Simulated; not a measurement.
# BiOBr (P4/nmm): the gap up the ladder of methods, part 2 of 2

What gap does each level of theory give for BiOBr (P4/nmm), and in what time?

Density functionals, hybrids and G0W0, plane waves, PAW. Known limits of the many-body steps: finite bands, screening cutoff and k mesh; no spin-orbit coupling in G0W0.

So far. Step 5 (r2SCAN on the 6×6×4 mesh): Over mesh and listed points the gap is 2.546 eV, from k = (0.000, 0.400, 0.500) to k = (0.000, 0.000, 0.500). The least direct gap found is 2.760 eV, at k = (0.000, 0.000, 0.500). On the 6×6×4 mesh alone the same run gives 2.601 eV, so that mesh misses an edge of r2SCAN: 2.601 − 2.546 = +0.055 eV. r2SCAN against PBE: 2.546 − 2.167 = +0.379 eV. The runs also differ in plane-wave cutoff (420 eV and 500 eV), so how much of this comes from the functional alone is not known.

The database entry behind the starting cell differs from later determinations by our own check (0.1 to 0.3 % short, probably kX units), so it need not match the best structure at ambient conditions.

In doubt: masses and optical values from hybrid runs of this build are listed as unsure (step 10), which bears on the screening that GW takes from such a start.

**7. PBE0 on the 4×4×2 mesh**

PBE0 mixes in a quarter of exact exchange at all distances.

This step: DFT, PBE0, plane waves, PAW.

The input, input.yaml:

```yaml
crystal:
  lattice:
    - [3.916, 0.0, 0.0]
    - [0.0, 3.916, 0.0]
    - [0.0, 0.0, 8.077]
  atoms:
    - { symbol: Bi, position: [0.0, 0.5, 0.154] }
    - { symbol: Bi, position: [0.5, 0.0, 0.846] }
    - { symbol: Br, position: [0.0, 0.5, 0.653] }
    - { symbol: Br, position: [0.5, 0.0, 0.347] }
    - { symbol: O, position: [0.0, 0.0, 0.0] }
    - { symbol: O, position: [0.5, 0.5, 0.0] }
kpoints:
  mp_grid: { grid: [4, 4, 2] }
  band_path:
    path:
      - [0.0, 0.0, 0.0]
      - [0.0, 0.5, 0.0]
      - [0.5, 0.5, 0.0]
      - [0.0, 0.0, 0.5]
      - [0.0, 0.5, 0.5]
      - [0.5, 0.5, 0.5]
      - [0.0, 0.4, 0.5]
    npoints: 1
hamiltonian:
  xc: pbe0
scf:
  occupations: { method: fixed }
  n_extra_bands: 6
output:
  forces: true
  stress: true
  eigenvalues: true
```

The run is started by

```bash
$ dft run input.yaml --threads 3 --pin off --max-ram 64512MiB --backend cuda --events-out ev --progress --plain --runs-dir out --devices 1 --max-vram 24GiB  # rebuilt from the run's record
```

Numbers of over 12 decimals in the logs are rounded to 6 here.

Output:

```text
[...]
GPUs: using 1 of 1 available (devices: 1).
[...]
GPU FFT provider: cuFFT
GPU libraries: cuBLAS 13.8.1, cuFFT 12.4.0, cuSOLVER 12.3.2
Crystal: 6 atoms, lattice volume = 123.861 Å³
Basis set: ecut = 420 eV, 2419 PW (Γ), exchange–correlation on 54×54×108 points (8 copies of the dense FFT grid, shifted against one another)
[...]
--- Band table (eV; the first three rows and the last of 12) ---
  k-point 0: bands = [... 24 lower, 5.3412, 5.6558, 5.6558, 5.8569, 10.5848, 11.5213, 13.3257, 13.3257, ... 2 higher]
  k-point 1: bands = [... 24 lower, 5.3752, 5.9716, 5.9716, 6.3797, 10.3384, 10.7688, 13.1440, 13.1440, ... 2 higher]
  k-point 2: bands = [... 24 lower, 5.8196, 6.0047, 6.0788, 6.4070, 12.2439, 12.5389, 12.5459, 13.0614, ... 2 higher]
  k-point 11: bands = [... 24 lower, 5.1194, 5.1194, 5.2449, 5.2449, 12.3031, 12.3031, 13.8041, 13.8041, ... 2 higher]
[key lines of the parts left out:]
Free energy (F): -31500.266148 eV
Fermi energy:    6.464139 eV
P = ⅓ Tr σ = 0.5447 GPa (5.447 kbar)
```

It took 18 s on 1 × NVIDIA H100 80GB HBM3 (shared by 3 runs) with 3 threads of AMD EPYC 7R13 (Zen 3), shared host; peak memory 2 GiB; 30 s of CPU time.

Numbers from this step:

```yaml
gap: 3.708 eV
valence_top_at: k = (0.000, 0.400, 0.500)
conduction_bottom_at: Z
least_direct_gap: 3.959 eV
exact_exchange_fraction: 0.25
```

Over mesh and listed points the gap is 3.708 eV, from k = (0.000, 0.400, 0.500) to k = (0.000, 0.000, 0.500). The least direct gap found is 3.959 eV, at k = (0.000, 0.000, 0.500). On the 4×4×2 mesh alone the same run gives 3.874 eV, so that mesh misses an edge of PBE0: 3.874 − 3.708 = +0.166 eV. PBE0 against HSE06: 3.708 − 3.035 = +0.673 eV, with the same mesh, files and cutoff, and both edges at the same k points. The program's warnings for this run: stress exchange threshold loose; stress scf threshold loose.

**8. DDH-PBE0 on the 4×4×2 mesh**

The input asks for a share of exact exchange of one over the crystal's ε∞, which the program works out first.

This step: DFT, dielectric-dependent PBE0 (fraction 1/eps_inf of PBE), plane waves, PAW.

Changes to input.yaml since step 7:

```diff
@@ -12,2 +12,3 @@
     - { symbol: O, position: [0.5, 0.5, 0.0] }
+  host: atoms
 kpoints:
@@ -25,3 +26,6 @@
 hamiltonian:
-  xc: pbe0
+  xc:
+    exchange: pbe
+    correlation: pbe
+    exx: { coeff: inverse_dielectric }
 scf:
```

Output:

```text
[...]
the fraction of exact exchange is that of a crystal of Bi2Br2O2
GPUs: using 1 of 1 available (devices: 1).
[...]
a weight of exact exchange comes from the crystal, and the text's number only plans the run
Solving k-mesh 4×4×2 for the fraction of exact exchange
[...]
--- Band table (eV; the first three rows and the last of 12) ---
  k-point 0: bands = [... 24 lower, 5.8384, 6.1342, 6.1342, 6.2961, 10.3394, 11.2733, 13.0268, 13.0268, ... 2 higher]
  k-point 1: bands = [... 24 lower, 5.9052, 6.4454, 6.4454, 6.8162, 10.1145, 10.5197, 12.8500, 12.8500, ... 2 higher]
  k-point 2: bands = [... 24 lower, 6.2918, 6.4482, 6.5651, 6.8399, 11.9658, 12.2504, 12.2662, 12.7741, ... 2 higher]
  k-point 11: bands = [... 24 lower, 5.7229, 5.7229, 5.7483, 5.7483, 12.0349, 12.0349, 13.4692, 13.4692, ... 2 higher]
[key lines of the parts left out:]
Free energy (F): -31498.485333 eV
Fermi energy:    6.894598 eV
P = ⅓ Tr σ = 1.8856 GPa (18.856 kbar)
```

The job ended after 29 s (1 × NVIDIA H100 80GB HBM3 (shared by 3 runs) with 3 threads; peak memory 2.1 GiB).

This step gave:

| Property | Result |
| --- | --- |
| gap | 3.068 eV |
| valence top at | k = (0.000, 0.400, 0.500) |
| conduction bottom at | Z |
| least direct gap | 3.298 eV |
| exact-exchange fraction | 0.1490 |

Over mesh and listed points the gap is 3.068 eV, from k = (0.000, 0.400, 0.500) to k = (0.000, 0.000, 0.500). The least direct gap found is 3.298 eV, at k = (0.000, 0.000, 0.500). On the 4×4×2 mesh alone the same run gives 3.220 eV, so that mesh misses an edge of DDH-PBE0: 3.220 − 3.068 = +0.152 eV. DDH-PBE0 against PBE0: 3.068 − 3.708 = −0.640 eV, with the same mesh, files and cutoff, and both edges at the same k points. The program's warnings for this run: stress exchange threshold loose; stress scf threshold loose.

**9. G0W0@PBE, 4×4×2 mesh, 795 empty bands, screening to 200 eV**

G0W0 replaces the xc potential by a self-energy built once from the orbitals of the start. Levels are corrected in the window of bands that the input names, at points of the mesh.

This step: G0W0 on PBE, plane waves, PAW.

The input, input.yaml:

```yaml
crystal:
  lattice:
    - [3.916, 0.0, 0.0]
    - [0.0, 3.916, 0.0]
    - [0.0, 0.0, 8.077]
  atoms:
    - { symbol: Bi, position: [0.0, 0.5, 0.154] }
    - { symbol: Bi, position: [0.5, 0.0, 0.846] }
    - { symbol: Br, position: [0.0, 0.5, 0.653] }
    - { symbol: Br, position: [0.5, 0.0, 0.347] }
    - { symbol: O, position: [0.0, 0.0, 0.0] }
    - { symbol: O, position: [0.5, 0.5, 0.0] }
kpoints:
  mp_grid: { grid: [4, 4, 2] }
hamiltonian:
  xc: pbe
scf:
  occupations: { method: fixed }
gw:
  n_empty_bands: 795
  ecut_chi: 200.0
  qp_bands: [v2, c2]
  qp_kpoints: band_edges
  screening: { model: contour_deformation }
```

Output:

```text
GPUs: using 1 of 1 available (devices: 1).
[...]
GPU FFT provider: cuFFT
GPU libraries: cuBLAS 13.8.1, cuFFT 12.4.0, cuSOLVER 12.3.2
Crystal: 6 atoms, lattice volume = 123.861 Å³
Basis set: ecut = 420 eV, 2419 PW (Γ)
Bands: 34, of which v1, the nominal top of the filled ones, is band 28 counted from 1 (27 counted from 0)
Symmetry: 16 space group operations
[...]
k-points: 12 of 32
[...]
1    30     10.1767    -9.3847    -3.8897   -13.4163  0.8109    10.3188    10.3185  root
[...]
10    27      6.8200   -19.9287     2.7073   -16.1817  0.7471     5.7569     5.7803  root
    10    28      6.8200   -19.9287     2.7073   -16.1817  0.7471     5.7569     5.7803  root
    10    29     10.9841   -10.3286    -3.7430   -14.2541  0.8021    11.1669    11.1666  root
    10    30     10.9841   -10.3286    -3.7430   -14.2541  0.8021    11.1669    11.1666  root
[key lines of the parts left out:]
SCF converged after 6 iterations
Free energy (F): -31495.994699 eV
Fermi energy:    7.519382 eV
```

Wall time 20 s (1 × NVIDIA H100 80GB HBM3 (shared by 3 runs) with 3 threads); peak memory 2.7 GiB; 39 s of CPU time.

Numbers from this step:

```
bands summed                                    : 823
RPA ε∞ on this mesh (eigenvalues)               : 5.227, 7.094, 7.094
plane waves in the screening matrix             : 815
G0W0 gap over the corrected points              : 3.260 eV
k of the valence top                            : 0, -0.5, -0.5
k of the conduction bottom                      : 0, 0, -0.5
starting gap on the mesh                        : 2.290 eV
Z at the valence top                            : 0.7569
Z at the conduction bottom                      : 0.8078
least direct G0W0 gap over the corrected points : 3.522 eV
```

Over 10 of 12 irreducible mesh points the G0W0 gap is 3.260 eV, from k = (0.000, -0.500, -0.500) to k = (0.000, 0.000, -0.500). The PBE gap of this run on the mesh is 2.290 eV. The two states that bound the G0W0 gap lie that far apart at the start, so the correction of the gap is 3.260 − 2.290 = +0.970 eV.

**10. G0W0@HSE06, 4×4×2 mesh, 795 empty bands, screening to 200 eV**

This step: G0W0 on HSE06, plane waves, PAW.

Changes to input.yaml since step 9:

```diff
@@ -15,3 +15,3 @@
 hamiltonian:
-  xc: pbe
+  xc: hse06
 scf:
```

Output:

```text
GPUs: using 1 of 1 available (devices: 1).
[...]
GPU FFT provider: cuFFT
GPU libraries: cuBLAS 13.8.1, cuFFT 12.4.0, cuSOLVER 12.3.2
Crystal: 6 atoms, lattice volume = 123.861 Å³
Basis set: ecut = 420 eV, 2419 PW (Γ)
Bands: 34, of which v1, the nominal top of the filled ones, is band 28 counted from 1 (27 counted from 0)
Symmetry: 16 space group operations
[...]
k-points: 12 of 32
[...]
1    29     10.0128    -9.3088    -3.5907   -12.9744  0.8314    10.0877    10.0876  root
     1    30     10.4434    -9.0895    -3.8275   -12.9697  0.8338    10.4962    10.4962  root
[...]
10    27      5.9912   -19.9366     2.3582   -17.0327  0.7800     5.4414     5.4456  root
    10    28      5.9912   -19.9366     2.3582   -17.0327  0.7800     5.4414     5.4456  root
    10    29     11.2365    -9.9808    -3.6726   -13.7701  0.8263    11.3533    11.3532  root
    10    30     11.2365    -9.9808    -3.6726   -13.7701  0.8263    11.3533    11.3532  root
[key lines of the parts left out:]
Free energy (F): -31506.443570 eV
Fermi energy:    6.821188 eV
```

It took 81 s on 1 × NVIDIA H100 80GB HBM3 (shared by 3 runs) with 3 threads; peak memory 2.9 GiB.

This step gave:

| Item | Value |
| --- | --- |
| bands summed | 823 |
| RPA ε∞ on this mesh (eigenvalues) | 4.289, 5.547, 5.547 |
| plane waves in the screening matrix | 815 |
| G0W0 gap over the corrected points | 3.717 eV |
| k of the valence top | 0, -0.5, -0.5 |
| k of the conduction bottom | 0, 0, -0.5 |
| starting gap on the mesh | 3.192 eV |
| Z at the valence top | 0.7890 |
| Z at the conduction bottom | 0.8314 |
| least direct G0W0 gap over the corrected points | 3.972 eV |

Over 10 of 12 irreducible mesh points the G0W0 gap is 3.717 eV, from k = (0.000, -0.500, -0.500) to k = (0.000, 0.000, -0.500). The HSE06 gap of this run on the mesh is 3.192 eV. The two states that bound the G0W0 gap lie that far apart at the start, so the correction of the gap is 3.717 − 3.192 = +0.525 eV. G0W0@HSE06 against G0W0@PBE with 823 bands: 3.717 − 3.260 = +0.457 eV, with the same mesh, files and cutoffs, and both edges at the same k points.

**11. G0W0@r2SCAN, 4×4×2 mesh, 795 empty bands, screening to 200 eV**

This step: G0W0 on r2SCAN, plane waves, PAW.

Changes to input.yaml since step 10:

```diff
@@ -15,3 +15,3 @@
 hamiltonian:
-  xc: hse06
+  xc: r2scan
 scf:
```

Output:

```text
GPUs: using 1 of 1 available (devices: 1).
[...]
GPU FFT provider: cuFFT
GPU libraries: cuBLAS 13.8.1, cuFFT 12.4.0, cuSOLVER 12.3.2
Crystal: 6 atoms, lattice volume = 123.861 Å³
Basis set: ecut = 500 eV, 3133 PW (Γ), exchange–correlation on 120×120×240 points (64 copies of the dense FFT grid, shifted against one another)
Bands: 34, of which v1, the nominal top of the filled ones, is band 28 counted from 1 (27 counted from 0)
[...]
1    30     10.3339    -9.2756    -3.8608   -13.2322  0.8210    10.4298    10.4297  root
[...]
10    27      6.4677   -19.9884     2.5566   -16.6355  0.7627     5.6602     5.6715  root
    10    28      6.4677   -19.9884     2.5566   -16.6355  0.7627     5.6602     5.6715  root
    10    29     11.1175   -10.1719    -3.7129   -14.0683  0.8137    11.3014    11.3010  root
    10    30     11.1175   -10.1719    -3.7129   -14.0683  0.8137    11.3014    11.3010  root
[key lines of the parts left out:]
SCF converged after 7 iterations
Free energy (F): -31547.204791 eV
Fermi energy:    7.218562 eV
```

Wall time 24 s (1 × NVIDIA H100 80GB HBM3 (shared by 3 runs) with 3 threads); peak memory 3 GiB.

This step gave:

```yaml
bands_summed: 823
rpa_eps_infinity_on_this_mesh_eigenvalues: 4.640, 6.171, 6.171
plane_waves_in_the_screening_matrix: 815
g0w0_gap_over_the_corrected_points: 3.460 eV
k_of_the_valence_top: 0, -0.5, -0.5
k_of_the_conduction_bottom: 0, 0, -0.5
starting_gap_on_the_mesh: 2.678 eV
z_at_the_valence_top: 0.7719
z_at_the_conduction_bottom: 0.8190
least_direct_g0w0_gap_over_the_corrected_points: 3.714 eV
```

Over 10 of 12 irreducible mesh points the G0W0 gap is 3.460 eV, from k = (0.000, -0.500, -0.500) to k = (0.000, 0.000, -0.500). The r2SCAN gap of this run on the mesh is 2.678 eV. The two states that bound the G0W0 gap lie that far apart at the start, so the correction of the gap is 3.460 − 2.678 = +0.782 eV. G0W0@r2SCAN against G0W0@HSE06 with 823 bands: 3.460 − 3.717 = −0.257 eV. The runs also differ in plane-wave cutoff (420 eV and 500 eV), so how much of this comes from the start alone is not known.

**12. All levels together**

Each gap is the least one over the points named; times are wall times on shared hosts, not benchmarks. A G0W0 time includes the run's own self-consistent start. Runs with listed points see these and the mesh alone, so an edge that moves elsewhere is missed. Rows marked * are further runs, not shown as steps, whose inputs differ from the G0W0 step on the same start in the columns given; solver thresholds can differ too. Symmetry makes (0.000, 0.000, 0.500) and (0.000, 0.000, -0.500) one point.

| level | mesh | files, cutoff | bands summed, screening | points | gap (eV) | valence top | conduction bottom | least direct gap (eV) | time |
| --- | --- | --- | --- | --- | --- | --- | --- | --- | --- |
| LDA | 6×6×4 | soft_2 PAW, 420 eV | - | mesh and listed points | 2.043 | (0.000, 0.400, 0.500) | (0.000, 0.000, 0.500) | 2.214 | 5.4 s |
| PBE | 6×6×4 | soft_2 PAW, 420 eV | - | mesh and path | 2.167 | (0.000, 0.400, 0.500) | (0.000, 0.000, 0.500) | 2.369 | 6.2 s |
| PBE+SOC | 6×6×4 | soft_2 PAW, 420 eV | - | mesh and listed points | 1.850 | (0.000, 0.400, 0.500) | (0.000, 0.000, 0.500) | 1.990 | 4.3 s |
| r2SCAN | 6×6×4 | soft_2 PAW, 500 eV | - | mesh and listed points | 2.546 | (0.000, 0.400, 0.500) | (0.000, 0.000, 0.500) | 2.760 | 8.3 s |
| HSE06 | 4×4×2 | soft_2 PAW, 420 eV | - | mesh and listed points | 3.035 | (0.000, 0.400, 0.500) | (0.000, 0.000, 0.500) | 3.278 | 19 s |
| PBE0 | 4×4×2 | soft_2 PAW, 420 eV | - | mesh and listed points | 3.708 | (0.000, 0.400, 0.500) | (0.000, 0.000, 0.500) | 3.959 | 18 s |
| DDH-PBE0 | 4×4×2 | soft_2 PAW, 420 eV | - | mesh and listed points | 3.068 | (0.000, 0.400, 0.500) | (0.000, 0.000, 0.500) | 3.298 | 29 s |
| G0W0@PBE* | 4×4×2 | soft_2 PAW, 420 eV | 309, 100 eV | 10 of 12 irreducible mesh points | 3.083 | (0.000, -0.500, 0.000) | (0.000, 0.000, -0.500) | 3.382 | 6.4 s |
| G0W0@PBE | 4×4×2 | soft_2 PAW, 420 eV | 823, 200 eV | 10 of 12 irreducible mesh points | 3.260 | (0.000, -0.500, -0.500) | (0.000, 0.000, -0.500) | 3.522 | 20 s |
| G0W0@HSE06 | 4×4×2 | soft_2 PAW, 420 eV | 823, 200 eV | 10 of 12 irreducible mesh points | 3.717 | (0.000, -0.500, -0.500) | (0.000, 0.000, -0.500) | 3.972 | 81 s |
| G0W0@r2SCAN | 4×4×2 | soft_2 PAW, 500 eV | 823, 200 eV | 10 of 12 irreducible mesh points | 3.460 | (0.000, -0.500, -0.500) | (0.000, 0.000, -0.500) | 3.714 | 24 s |

**13. Outcome**

| Property | Result |
| --- | --- |
| LDA, over mesh and listed points | 2.043 eV |
| PBE, over mesh and path | 2.167 eV |
| PBE+SOC, over mesh and listed points | 1.850 eV |
| r2SCAN, over mesh and listed points | 2.546 eV |
| HSE06, over mesh and listed points | 3.035 eV |
| PBE0, over mesh and listed points | 3.708 eV |
| DDH-PBE0, over mesh and listed points | 3.068 eV |
| G0W0@PBE (823 bands, 4×4×2), over 10 of 12 irreducible mesh points | 3.260 eV |
| G0W0@HSE06, over 10 of 12 irreducible mesh points | 3.717 eV |
| G0W0@r2SCAN, over 10 of 12 irreducible mesh points | 3.460 eV |
| known limits | finite bands, screening cutoff and k mesh; no spin-orbit coupling in G0W0 |

**Reading.** The rows run from 1.850 eV (PBE+SOC) to 3.717 eV (G0W0@HSE06). They differ in mesh, plane-wave cutoff, bands and screening cutoff of G0W0 and the points over which the gap was sought as well as in level, so only pairs that share these are like for like. PBE against LDA: 2.167 − 2.043 = +0.124 eV, with the same mesh, files and cutoff, and both edges at the same k points. PBE+SOC against PBE: 1.850 − 2.167 = −0.317 eV, with the same mesh, set of files (read in its fully relativistic form for the spin-orbit run) and cutoff, and both edges at the same k points. The spin-orbit run sees mesh and listed points alone, so its gap is an upper bound: the coupling can move an edge off these points, and the change over the zone, its sign included where it is small, is not known. PBE0 against HSE06: 3.708 − 3.035 = +0.673 eV, with the same mesh, files and cutoff, and both edges at the same k points. DDH-PBE0 against PBE0: 3.068 − 3.708 = −0.640 eV, with the same mesh, files and cutoff, and both edges at the same k points. G0W0@HSE06 against G0W0@PBE with 823 bands: 3.717 − 3.260 = +0.457 eV, with the same mesh, files and cutoffs, and both edges at the same k points. The dielectric-dependent hybrid took 0.149 of exact exchange, against 0.25 in PBE0. G0W0@PBE (823 bands, 4×4×2) moves the gap of its own start on the mesh by 3.260 − 2.290 = +0.970 eV, between the same two levels. Over mesh and path, PBE puts the valence top at k = (0.000, 0.400, 0.500), where no G0W0 correction was computed. The G0W0 gap over the whole zone is therefore not known from this run; at its settings it can only be equal to or under the 3.260 eV found, and no correction is carried over from another point. For the start itself the gap is 2.167 eV over mesh and path and 2.290 eV on the mesh of the G0W0 run, in runs that differ in mesh (6×6×4 and 4×4×2). G0W0@HSE06 moves the gap of its own start on the mesh by 3.717 − 3.192 = +0.525 eV, between the same two levels. Over mesh and listed points, HSE06 puts the valence top at k = (0.000, 0.400, 0.500), where no G0W0 correction was computed. The G0W0 gap over the whole zone is therefore not known from this run; at its settings it can only be equal to or under the 3.717 eV found, and no correction is carried over from another point. For the start itself the gap is 3.035 eV over mesh and listed points and 3.192 eV on the mesh of the G0W0 run. G0W0@r2SCAN moves the gap of its own start on the mesh by 3.460 − 2.678 = +0.782 eV, between the same two levels. Over mesh and listed points, r2SCAN puts the valence top at k = (0.000, 0.400, 0.500), where no G0W0 correction was computed. The G0W0 gap over the whole zone is therefore not known from this run; at its settings it can only be equal to or under the 3.460 eV found, and no correction is carried over from another point. For the start itself the gap is 2.546 eV over mesh and listed points and 2.678 eV on the mesh of the G0W0 run, in runs that differ in mesh (6×6×4 and 4×4×2). What spin-orbit coupling does to the G0W0 levels was not computed, so no sum with the G0W0 gap is formed. For G0W0@PBE: from 309 bands and 100 eV to 823 bands and 200 eV the gap moves by 3.260 − 3.083 = +0.177 eV; bands and screening cutoff rise together, so their parts are not told apart. The states that bound the gap change along the series, so no limit is drawn and it is not known. The other G0W0 rows are shown at one basis each (823 bands), so their distance from the limit is not known here. The G0W0 runs are scalar-relativistic. No pair of G0W0 runs that differ in the mesh alone is shown (4×4×2 is a supercell whose nearest images lie 16 Å apart), so the error from the mesh is not known here. G0W0 is shown with one set of atomic data (soft_2 PAW), so the error from the files is not known here.

[Paths, hosts, dates, memory and timing lines, banners, echoed tables and standing remarks are left out of the program output.]

[Logs are printed without paths, hosts, clocks, repeated set-up lines and the standing remarks that a program may print on its own settings, such as how far it seeks lower states.]

[Runs of the session that timed out or met a known fault of the program may be left out.]

[Cells called generated may have been cut or substituted from an entry of the Crystallography Open Database or the Materials Project.]

[Hosts, paths, dates, database ids (printed as entryN), source tags and the programs' standing remarks are cut or masked in the printed files.]

[Where an RPA ε∞ is given, it is that of the G0W0 mesh and is not shown converged in it. Names of k-points follow the symmetry that the program found, which can be lower than the space group named. Band edges on a path are those of the sampled points; other points can move an edge, and change direct to indirect where valleys lie close.]

[Hybrid gaps are those of their k-mesh and are not shown converged in it.]
